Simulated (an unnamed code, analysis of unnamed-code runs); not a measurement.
# Charge-transition level of the Ni on the Ga site in GaP (r2SCAN), part 2 of 2

Aim: the charge-transition level of the Ni on the Ga site in GaP, to be set beside the measurement. Set-up: r2SCAN, 64-site cell, r2SCAN lattice, 500 eV, k: the single point 1/4 1/4 1/4 then 2x2x2 shifted 0.5 0.5 0.5. The model is a cell of 64 host atoms with 1 Ga taken out and 1 Ni put in. The level is the Fermi energy at which two charge states have equal formation energy, after a correction for the images of the charge. A meta-GGA costs about twice a GGA and mends lattice constants and part of the gap.

unnamed code; r2SCAN, 64-site cell, r2SCAN lattice, 500 eV, k: the single point 1/4 1/4 1/4 then 2x2x2 shifted 0.5 0.5 0.5.

So far: The starting structure; Relaxation, charge 0.

## 3. Relaxation, charge −1

Level of this step: plane-wave PAW DFT, r2SCAN; relaxation of all atoms of a defect supercell (unnamed code).

The input displaces the atoms at random before the relaxation, so that it can leave a symmetric saddle if there is one.

File relax1/input.yaml:

```yaml
relax:
  f_tol: 0.02
  max_steps: 80
  random_displacement: { amplitude: 0.05, seed: 445 }
crystal:
  lattice:
    - [10.901, 0.0, 0.0]
    - [0.0, 0.0, -10.901]
    - [0.0, 10.901, 0.0]
  atoms:
    - { symbol: Ga, position: [0.0, 0.0, 0.0] }
    - { symbol: Ga, position: [0.0, 0.25, 0.25] }
[... 9 atom lines left out ...]
    - { symbol: Ga, position: [0.25, 0.25, 0.5] }
[... 3 atom lines left out ...]
    - { symbol: P, position: [0.375, 0.375, 0.625] }
[... 2 atom lines left out ...]
    - { symbol: Ga, position: [0.25, 0.5, 0.25] }
[... 3 atom lines left out ...]
    - { symbol: P, position: [0.375, 0.625, 0.375] }
[... 10 atom lines left out ...]
    - { symbol: Ga, position: [0.5, 0.25, 0.25] }
[... 3 atom lines left out ...]
    - { symbol: P, position: [0.625, 0.375, 0.375] }
[... 3 atom lines left out ...]
    - { symbol: Ga, position: [0.5, 0.25, 0.75] }
[... 1 atom line left out ...]
    - { symbol: Ga, position: [0.75, 0.25, 0.5] }
[... 5 atom lines left out ...]
    - { symbol: Ga, position: [0.5, 0.75, 0.25] }
    - { symbol: Ga, position: [0.75, 0.5, 0.25] }
[... 5 atom lines left out ...]
    - { symbol: Ni, position: [0.5, 0.5, 0.5], spin: 2.0 }
[... 3 atom lines left out ...]
    - { symbol: P, position: [0.625, 0.625, 0.625] }
[... 2 atom lines left out ...]
    - { symbol: P, position: [0.875, 0.875, 0.625] }
  host:
    repeats: [2, 2, 2]
    atoms:
      - { symbol: Ga, position: [0.0, 0.0, 0.0] }
      - { symbol: Ga, position: [0.0, 0.5, 0.5] }
      # ... 6 more atoms of the perfect host
total_charge: -1
basis:
  ecutwfc: 500
  xc_grid: 2
hamiltonian:
  xc: r2scan
kpoints:
  mp_grid: { grid: [1, 1, 1], shift: [0.25, 0.25, 0.25] }
magnetization:
  spin_polarized: true
  initial_magnetization: 2
  spin_locking: { lock_magnetization: hard }
scf:
  occupations: { method: fermi_dirac, width: 0.01 }
  max_iter: 120
output:
  forces: true
  charged_corrections:
    epsilon: 10.68
    static_epsilon: 12.72
    defect_position: [0.5, 0.5, 0.5]
checkpoint:
  write: "../relax1.run"
  compress: false
  write_wavefunctions: true
  write_every: 100000
```

Started as:

```bash
> dft run input.yaml --threads 32 --pin off --max-ram 84787MiB --backend cuda --events-out ev --progress --plain --runs-dir out --max-vram 78GiB
```

Numbers of over 12 decimals in the logs are rounded to 6 here.

Log:

```text
[...]
Crystal: 64 atoms, lattice volume = 1295.385 Å³
Basis set: ecut = 500 eV, 32987 PW (Γ), exchange–correlation on 160×160×160 points (8 copies of the dense FFT grid, shifted against one another)
Bands: 356, of which v1, the nominal top of the filled ones, is band 291 counted from 1 (290 counted from 0)
Symmetry: 1 space group operations
k-points: 1
[...]
Starting moments: Σ|m| = 2 μB on 1 of 64 sites
[...]
SCF iter   1: F=—  HF=-147660.868568 eV  |Δ(HF+E_count)|=         —  Δρ=2.37e-2 (↑2.27e-2 ↓2.37e-2)  dr2=2.82e1  dr2_τ=1.30e-1  dr2_m=3.70e-1  M=2.000 μB ∫|m|=2.144 μB  Hψ=2910
[...]
SCF iter   2: F=—  HF=-147659.438333 eV  |Δ(HF+E_count)|=    1.43e0  Δρ=1.73e-2 (↑1.69e-2 ↓1.73e-2)  dr2=1.43e1  dr2_τ=1.56e-2  dr2_m=2.18e-2  M=2.000 μB ∫|m|=2.243 μB  Hψ=1412  κ⁻¹=1.0e0(r=1)
[...]
[... 4 atoms left out ...]
  [... 58 more lines of this table ...]
  max |Σ_I F_I| component: 4.90e-4 eV/Å
--- Charged-cell corrections in eV (Makov–Payne, q = -1.000 e, ε = 12.720) ---
  F (periodic)     = -147661.660695  (uncorrected; the corrections below are reported, never added to it)
  E_corr1          = +0.147324  (monopole, q²α_M/2εL)
  F Makov-Payne    = -147661.513371  (F + E_corr1; no measured alignment; for a localised charge, not one spread in a band: unchecked)
  no potential alignment in this run, which stands beside a crystal: run the host's input off dft write-host-input, and read the two finished runs by dft place-levels (neither reads a slab, a wire or a sheet, whose cell leaves a vacuum)
--- Band table (eV) ---
[...]
--- Relaxed structure (5 steps of the walk, 4 accepted, 0 SCFs on fresh bases) ---
  F+E_penalty+E_count = -147661.66069474 eV   max|allowed force component| = 1.198e-2 eV/Å
  atoms:
    - { symbol: Ga, position: [0.000103, -0.000340, -7.324902297057256e-5] }
    - { symbol: Ga, position: [-0.000126, 0.249904, 0.250365] }
    [... 4 atoms left out ...]
  [... 58 more lines of this table ...]
[key lines of the parts left out:]
SCF converged after 2 iterations
Magnetization: 2.0000 μB (292.0000 up, 290.0000 down)
Free energy (F): -147661.660695 eV
Fermi energy:    7.404213 (↑ 7.984594, ↓ 7.396694) eV
```

Elapsed: 15 s, on 1 × NVIDIA GB200 with 32 threads of Arm Neoverse V2, shared host; peak memory 2.7 GiB; 47 s of CPU time.

Step by step:

| step | energy less that of the first step (eV) | largest force component (eV/Å) |
| --- | --- | --- |
| 1 | 0.0000 | 1.2107 |
| 2 | -1.0292 | 0.3635 |
| 3 | -1.1617 | 0.1095 |
| 4 | -1.1550 | 0.2301 |
| 5 | -1.1704 | 0.0120 |

Relaxation step 4 was tried and not accepted.

The atoms that moved most (Å, from the sites as typed, ahead of the random displacement, the mean shift of all atoms taken out):

```
atom      dx      dy      dz  length
 P23   0.055   0.056   0.102   0.129
 P38  -0.102   0.055  -0.055   0.129
 P16   0.056  -0.100  -0.055   0.127
Ni57   0.041   0.040  -0.040   0.070
Ga50  -0.021   0.038   0.043   0.061
Ga51  -0.044   0.037   0.021   0.061
Ga28   0.037  -0.021   0.043   0.061
Ga44  -0.042  -0.020  -0.038   0.060
```

Neighbours of Ni57 at the end:

```csv
atom,distance (Å)
P61,2.258
P38,2.263
P23,2.264
P16,2.264
Ga59,3.779
Ga58,3.780
Ga60,3.781
Ga51,3.798
Ga44,3.798
Ga50,3.798
Ga28,3.800
Ga42,3.800
Ga27,3.800
```

Numbers from this step:

| Quantity | Value |
| --- | --- |
| free energy | -147661.6607 eV |
| total moment | 2 μB |
| integral of the absolute spin density | 2.255 μB |
| spin contamination | 0.01532 |

The other runs of this kind differ in structure, charge or spin alone:

```
                  run    outcome  energy less the first (eV)  moment (μB)  time
relaxation, charge −1  converged                      0.0000         2.00  15 s
relaxation, charge −2  converged                      7.8357         1.00  17 s
```

The relaxation ends 18 meV an atom lower than the displaced start, with a largest force component of 0.012 eV/Å.

## 4. Single point, charge 0

The relaxed structure is kept, and the final numbers are taken at the final level and k-points.

This step: plane-wave PAW DFT, r2SCAN; single point of a defect supercell.

File point0/input.yaml:

```yaml
crystal:
  lattice:
    - [10.901, 0.0, 0.0]
    - [0.0, 0.0, -10.901]
    - [0.0, 10.901, 0.0]
  atoms:
    - { symbol: Ga, position: [0.000276003, -0.000203884, 8.3972e-05] }
    - { symbol: Ga, position: [0.000758852, 0.250096314, 0.250466289] }
[... 9 atom lines left out ...]
    - { symbol: Ga, position: [0.251968629, 0.251474514, 0.501065978] }
[... 3 atom lines left out ...]
    - { symbol: P, position: [0.379783239, 0.379245961, 0.621348553] }
[... 2 atom lines left out ...]
    - { symbol: Ga, position: [0.252000114, 0.500767541, 0.251774098] }
[... 3 atom lines left out ...]
    - { symbol: P, position: [0.379816002, 0.620942324, 0.379632859] }
[... 4 atom lines left out ...]
    - { symbol: Ga, position: [0.251709974, 0.748523053, 0.500207697] }
[... 5 atom lines left out ...]
    - { symbol: Ga, position: [0.501251823, 0.251466451, 0.251769169] }
[... 3 atom lines left out ...]
    - { symbol: P, position: [0.621482699, 0.379256682, 0.379623151] }
[... 18 atom lines left out ...]
    - { symbol: Ni, position: [0.498050875, 0.497455802, 0.497870086], spin: 3.0 }
    - { symbol: Ga, position: [0.500847315, 0.746960312, 0.747226921] }
    - { symbol: Ga, position: [0.747441414, 0.500315883, 0.747253909] }
    - { symbol: Ga, position: [0.74747237, 0.746917298, 0.500635402] }
    - { symbol: P, position: [0.617776955, 0.617250946, 0.617581422] }
[... 2 atom lines left out ...]
    - { symbol: P, position: [0.873831808, 0.873312035, 0.624429696] }
  host:
    repeats: [2, 2, 2]
    atoms:
      - { symbol: Ga, position: [0.0, 0.0, 0.0] }
      - { symbol: Ga, position: [0.0, 0.5, 0.5] }
      # ... 6 more atoms of the perfect host
basis:
  ecutwfc: 500
  xc_grid: 2
hamiltonian:
  xc: r2scan
kpoints:
  mp_grid: { grid: [2, 2, 2], shift: [0.5, 0.5, 0.5] }
magnetization:
  spin_polarized: true
  initial_magnetization: 3
  spin_locking: { lock_magnetization: hard }
scf:
  occupations: { method: fermi_dirac, width: 0.01 }
  max_iter: 120
output:
  forces: true
  charged_corrections:
    epsilon: 10.68
    static_epsilon: 12.72
    defect_position: [0.5, 0.5, 0.5]
  eigenvalues: true
checkpoint:
  read: "../relax0.run"
  write: "../point0.run"
  compress: false
  write_wavefunctions: true
  write_every: 100000
```

Log:

```text
[...]
device memory: the entry about to start is reckoned to put 31.4 GiB on a device that reports 171.6 GiB free (of which the cap on the GPU budget leaves the run 78.0 GiB)
GPU FFT provider: cuFFT
GPU libraries: cuBLAS 13.8.1, cuFFT 12.4.0, cuSOLVER 12.3.2
GPU matrix products: emulated (plane waves: as basis.precision tells), large ones in fixed point in workspaces of 1.00 GiB
Crystal: 64 atoms, lattice volume = 1295.385 Å³
Basis set: ecut = 500 eV, 32987 PW (Γ), exchange–correlation on 160×160×160 points (8 copies of the dense FFT grid, shifted against one another)
Bands: 356, of which v1, the nominal top of the filled ones, is band 291 counted from 1 (290 counted from 0)
Symmetry: 1 space group operations
[...]
k-points: 4 of 8 (time reversal used)
[...]
this state was not tested for a lower state beside it, because the mixer in use, unlike msr1, does not test its closes by its own steps (another_mixer; see scf.mixing.algorithm and scf.lower_state_search)
SCF converged after 11 iterations
Magnetization: 3.0000 μB (292.0000 up, 289.0000 down)
Absolute magnetization: 3.0881 μB (∫|ρ↑−ρ↓|, with the PAW one-centre terms)
[...]
Per-site moments (μB) at R_I (Å): [(0.000922395, 0.972693), (0.000439827, 0.972688), (0.000441682, 0.972832), [... 6 left out ...]
Free energy (F): -147668.699654 eV
[...]
Internal energy: -147668.699654 eV  (E = F + TS)
E sigma→0 (E₀):  -147668.699654 eV
Fermi energy:    6.967306 (↑ 7.944032, ↓ 6.823207) eV
[...]
--- Forces (eV/Å), atoms counted from 1 ---
  atom   1  Ga    -0.01663777    -0.01653028     0.01780263
  atom   2  Ga    -0.02307028    -0.02102759     0.01981189
  [... 4 atoms left out ...]
  [... 58 more lines of this table ...]
  max |Σ_I F_I| component: 1.09e-3 eV/Å
--- Band table (eV; the first three rows and the last of 8) ---
[...]
```

Run time: 5.3 s. Hardware: 1 × NVIDIA GB200 with 32 threads; peak memory 2.6 GiB; 27 s of CPU time.

Reading the cycles: dr2 is the Hartree energy of the density residual (eV), the measure of convergence; HF is the Harris–Foulkes estimate of the energy, which meets the free energy F at convergence.

Read from the output:

* free energy: -147668.6997 eV
* total moment: 3 μB
* integral of the absolute spin density: 3.088 μB
* spin contamination: 0.01385

## 5. Single point, charge −1

This step: plane-wave PAW DFT, r2SCAN; single point of a defect supercell.

File point1/input.yaml:

```yaml
crystal:
  lattice:
    - [10.901, 0.0, 0.0]
    - [0.0, 0.0, -10.901]
    - [0.0, 10.901, 0.0]
  atoms:
    - { symbol: Ga, position: [0.000103187, -0.000339815, -7.3249e-05] }
    - { symbol: Ga, position: [-0.000126347, 0.249904324, 0.250365062] }
[... 13 atom lines left out ...]
    - { symbol: P, position: [0.380239078, 0.379683366, 0.615733612] }
[... 2 atom lines left out ...]
    - { symbol: Ga, position: [0.251949058, 0.501247947, 0.251654271] }
[... 3 atom lines left out ...]
    - { symbol: P, position: [0.380201508, 0.615248731, 0.380037905] }
[... 3 atom lines left out ...]
    - { symbol: Ga, position: [0.253396256, 0.497593823, 0.746019371] }
    - { symbol: Ga, position: [0.253501226, 0.745648385, 0.497973127] }
[... 9 atom lines left out ...]
    - { symbol: P, position: [0.615709291, 0.379612223, 0.379975045] }
[... 3 atom lines left out ...]
    - { symbol: Ga, position: [0.498177851, 0.25285459, 0.746079076] }
[... 1 atom line left out ...]
    - { symbol: Ga, position: [0.746268393, 0.253091042, 0.498056971] }
[... 5 atom lines left out ...]
    - { symbol: Ga, position: [0.49817331, 0.745676724, 0.253431447] }
    - { symbol: Ga, position: [0.746106005, 0.497620482, 0.253301082] }
[... 5 atom lines left out ...]
    - { symbol: Ni, position: [0.503904733, 0.50325959, 0.503615877], spin: 2.0 }
[... 3 atom lines left out ...]
    - { symbol: P, position: [0.62348069, 0.622914461, 0.623214644] }
[... 2 atom lines left out ...]
    - { symbol: P, position: [0.875631313, 0.875003487, 0.62497606] }
  host:
    repeats: [2, 2, 2]
    atoms:
      - { symbol: Ga, position: [0.0, 0.0, 0.0] }
      - { symbol: Ga, position: [0.0, 0.5, 0.5] }
      # ... 6 more atoms of the perfect host
total_charge: -1
basis:
  ecutwfc: 500
  xc_grid: 2
hamiltonian:
  xc: r2scan
kpoints:
  mp_grid: { grid: [2, 2, 2], shift: [0.5, 0.5, 0.5] }
magnetization:
  spin_polarized: true
  initial_magnetization: 2
  spin_locking: { lock_magnetization: hard }
scf:
  occupations: { method: fermi_dirac, width: 0.01 }
  max_iter: 120
output:
  forces: true
  charged_corrections:
    epsilon: 10.68
    static_epsilon: 12.72
    defect_position: [0.5, 0.5, 0.5]
  eigenvalues: true
checkpoint:
  read: "../relax1.run"
  write: "../point1.run"
  compress: false
  write_wavefunctions: true
  write_every: 100000
```

Log:

```text
[...]
GPU FFT provider: cuFFT
GPU libraries: cuBLAS 13.8.1, cuFFT 12.4.0, cuSOLVER 12.3.2
[...]
Crystal: 64 atoms, lattice volume = 1295.385 Å³
Basis set: ecut = 500 eV, 32987 PW (Γ), exchange–correlation on 160×160×160 points (8 copies of the dense FFT grid, shifted against one another)
Bands: 356, of which v1, the nominal top of the filled ones, is band 291 counted from 1 (290 counted from 0)
Symmetry: 1 space group operations
[...]
k-points: 4 of 8 (time reversal used)
[...]
GPU buffer pool allocated for 512000 grid points (all kernels)
[...]
SCF iter  11: F=-147661.517381 eV  HF=-147661.517381 eV  |Δ(HF+E_count)|=   6.70e-8  Δρ=8.93e-7 (↑8.93e-7 ↓8.65e-7)  dr2=2.26e-8  dr2_τ=1.06e-10  dr2_m=1.07e-9  M=2.000 μB ∫|m|=2.203 μB  Hψ=9054
SCF 1 converged in 11 iterations: F = -147661.517381 eV  dr2 = 2.26e-8
[...]
SCF converged after 11 iterations
Magnetization: 2.0000 μB (292.0000 up, 290.0000 down)
Absolute magnetization: 2.2035 μB (∫|ρ↑−ρ↓|, with the PAW one-centre terms)
[...]
Per-site moments (μB) at R_I (Å): [(0.000242771, 0.972918), (-0.000509525, 0.971432), (-0.000509762, 0.971492), [... 6 left out ...]
Free energy (F): -147661.517381 eV
[...]
Internal energy: -147661.517381 eV  (E = F + TS)
E sigma→0 (E₀):  -147661.517381 eV
Fermi energy:    7.426859 (↑ 8.035158, ↓ 7.426859) eV
[...]
--- Forces (eV/Å), atoms counted from 1 ---
  atom   1  Ga    -0.00891964    -0.01308063     0.01558053
  atom   2  Ga    -0.02099429    -0.02063445     0.01610655
  [... 4 atoms left out ...]
  [... 58 more lines of this table ...]
  max |Σ_I F_I| component: 4.41e-4 eV/Å
--- Charged-cell corrections in eV (Makov–Payne, q = -1.000 e, ε = 10.680 of the electrons, 12.720 with the ions) ---
[...]
E_corr1          = +0.175464  (monopole, q²α_M/2εL)
  F Makov-Payne    = n/a  (the rows are of the electrons' constant alone; dft place-levels tells what screens the charge)
[...]
--- Band table (eV; the first three rows and the last of 8) ---
[...]
```

Elapsed: 6.6 s, on 1 × NVIDIA GB200 with 32 threads; peak memory 2.7 GiB; 32 s of CPU time.

This step gave:

| Item | Value |
| --- | --- |
| free energy | -147661.5174 eV |
| total moment | 2 μB |
| integral of the absolute spin density | 2.203 μB |
| spin contamination | 0.01606 |

The other runs of this kind differ in structure, charge or spin alone:

```csv
run,outcome,energy less the first (eV),moment (μB),time
"single point, charge −1",converged,0.0000,2.00,6.6 s
"single point, charge −2",converged,7.7663,1.00,7.3 s
```

## 6. Charge-transition levels

A charged cell feels its images and has its own zero of potential; this step corrects both and places the level between the host's band edges.

This step: place-levels on r2SCAN runs: charge-transition levels with image-charge correction and potential alignment at the atomic sites.

File levels.yaml:

```yaml
host:
  run: host.point.run
states: [point0.run, point1.run, point2.run]
geometry_from:
  point0.run: relax0.run
  point1.run: relax1.run
  point2.run: relax2.run
  host.point.run: host.relax.run
```

Started as:

```bash
> dft place-levels levels.yaml -- --threads 32 --pin off --max-ram 84787MiB
```

Log:

```text
(0/-1) 0.437 eV above the valence edge, 1.406 eV under the conduction edge
(-1/-2) 1.287 eV above the valence edge, 0.557 eV under the conduction edge
  edges by r2scan, gap 1.844 eV; the host is sampled to repeats of 30.83 Å
  the defect's cells are sampled to repeats of 30.83 Å, like sampling
  charge 0: +0.000 eV for its dipole among its images, +0.000 omitted
  charge -1: -147661.3630 eV with its correction of +0.154 eV, at epsilon 12.72, aligned at sites: -0.0071 eV, mean over 35 atomic sites at or beyond 5.45 Å from the defect at [0.5000, 0.5000, 0.5000], with -0.000000 for the charge's moments and without [...]
[...]
of states[0] (point0.run): stability_check_not_made
  of states[1] (point1.run): how wide its charge is, is not read beside other atoms or cores, and a band state would take no correction. [...]
[...]
```

Elapsed: 0.18 s, on 32 threads.

Numbers from this step:

```yaml
gap: 1.844 eV
```

## 7. Results

```yaml
static_dielectric_constant_used: 12.7
band_gap_of_the_host: 1.84 eV
0_minus_1_level_above_the_valence_band_top: 0.44 eV
minus_1_minus_2_level_above_the_valence_band_top: 1.29 eV
time_of_the_whole_chain: 81 s on 32 threads and a graphics card
```

**Reading.** (0/-1) level above the valence-band top: computed 0.44 eV, measured 0.62 eV; 0.18 eV below the measurement. (-1/-2) level above the valence-band top: computed 1.29 eV, measured 1.55 eV; 0.26 eV below the measurement. The level is counted in a gap of 1.84 eV, and the correction is screened by a dielectric constant of 12.7 from a linear-response run on the host (PBEsol). Levels hang on the band edges, which semilocal functionals place too close together. The total moment is locked at the high-spin value, which doesn't force the spin onto the d shell; spin-orbit coupling, which lowers the gap of these hosts' heavier members, is left out. Limits: the total moment of each charge state is locked at an assumed value.

[Logs are printed without paths, hosts, clocks, repeated set-up lines and the standing remarks that a program may print on its own settings, such as how far it seeks lower states.]

[Hosts, paths, dates, database ids (printed as entryN), source tags and the programs' standing remarks are cut or masked in the printed files.]

[For some hosts the program warned that the k-mesh of the response run may be too coarse for force constants and the static dielectric constant; such warnings are not shown here.]
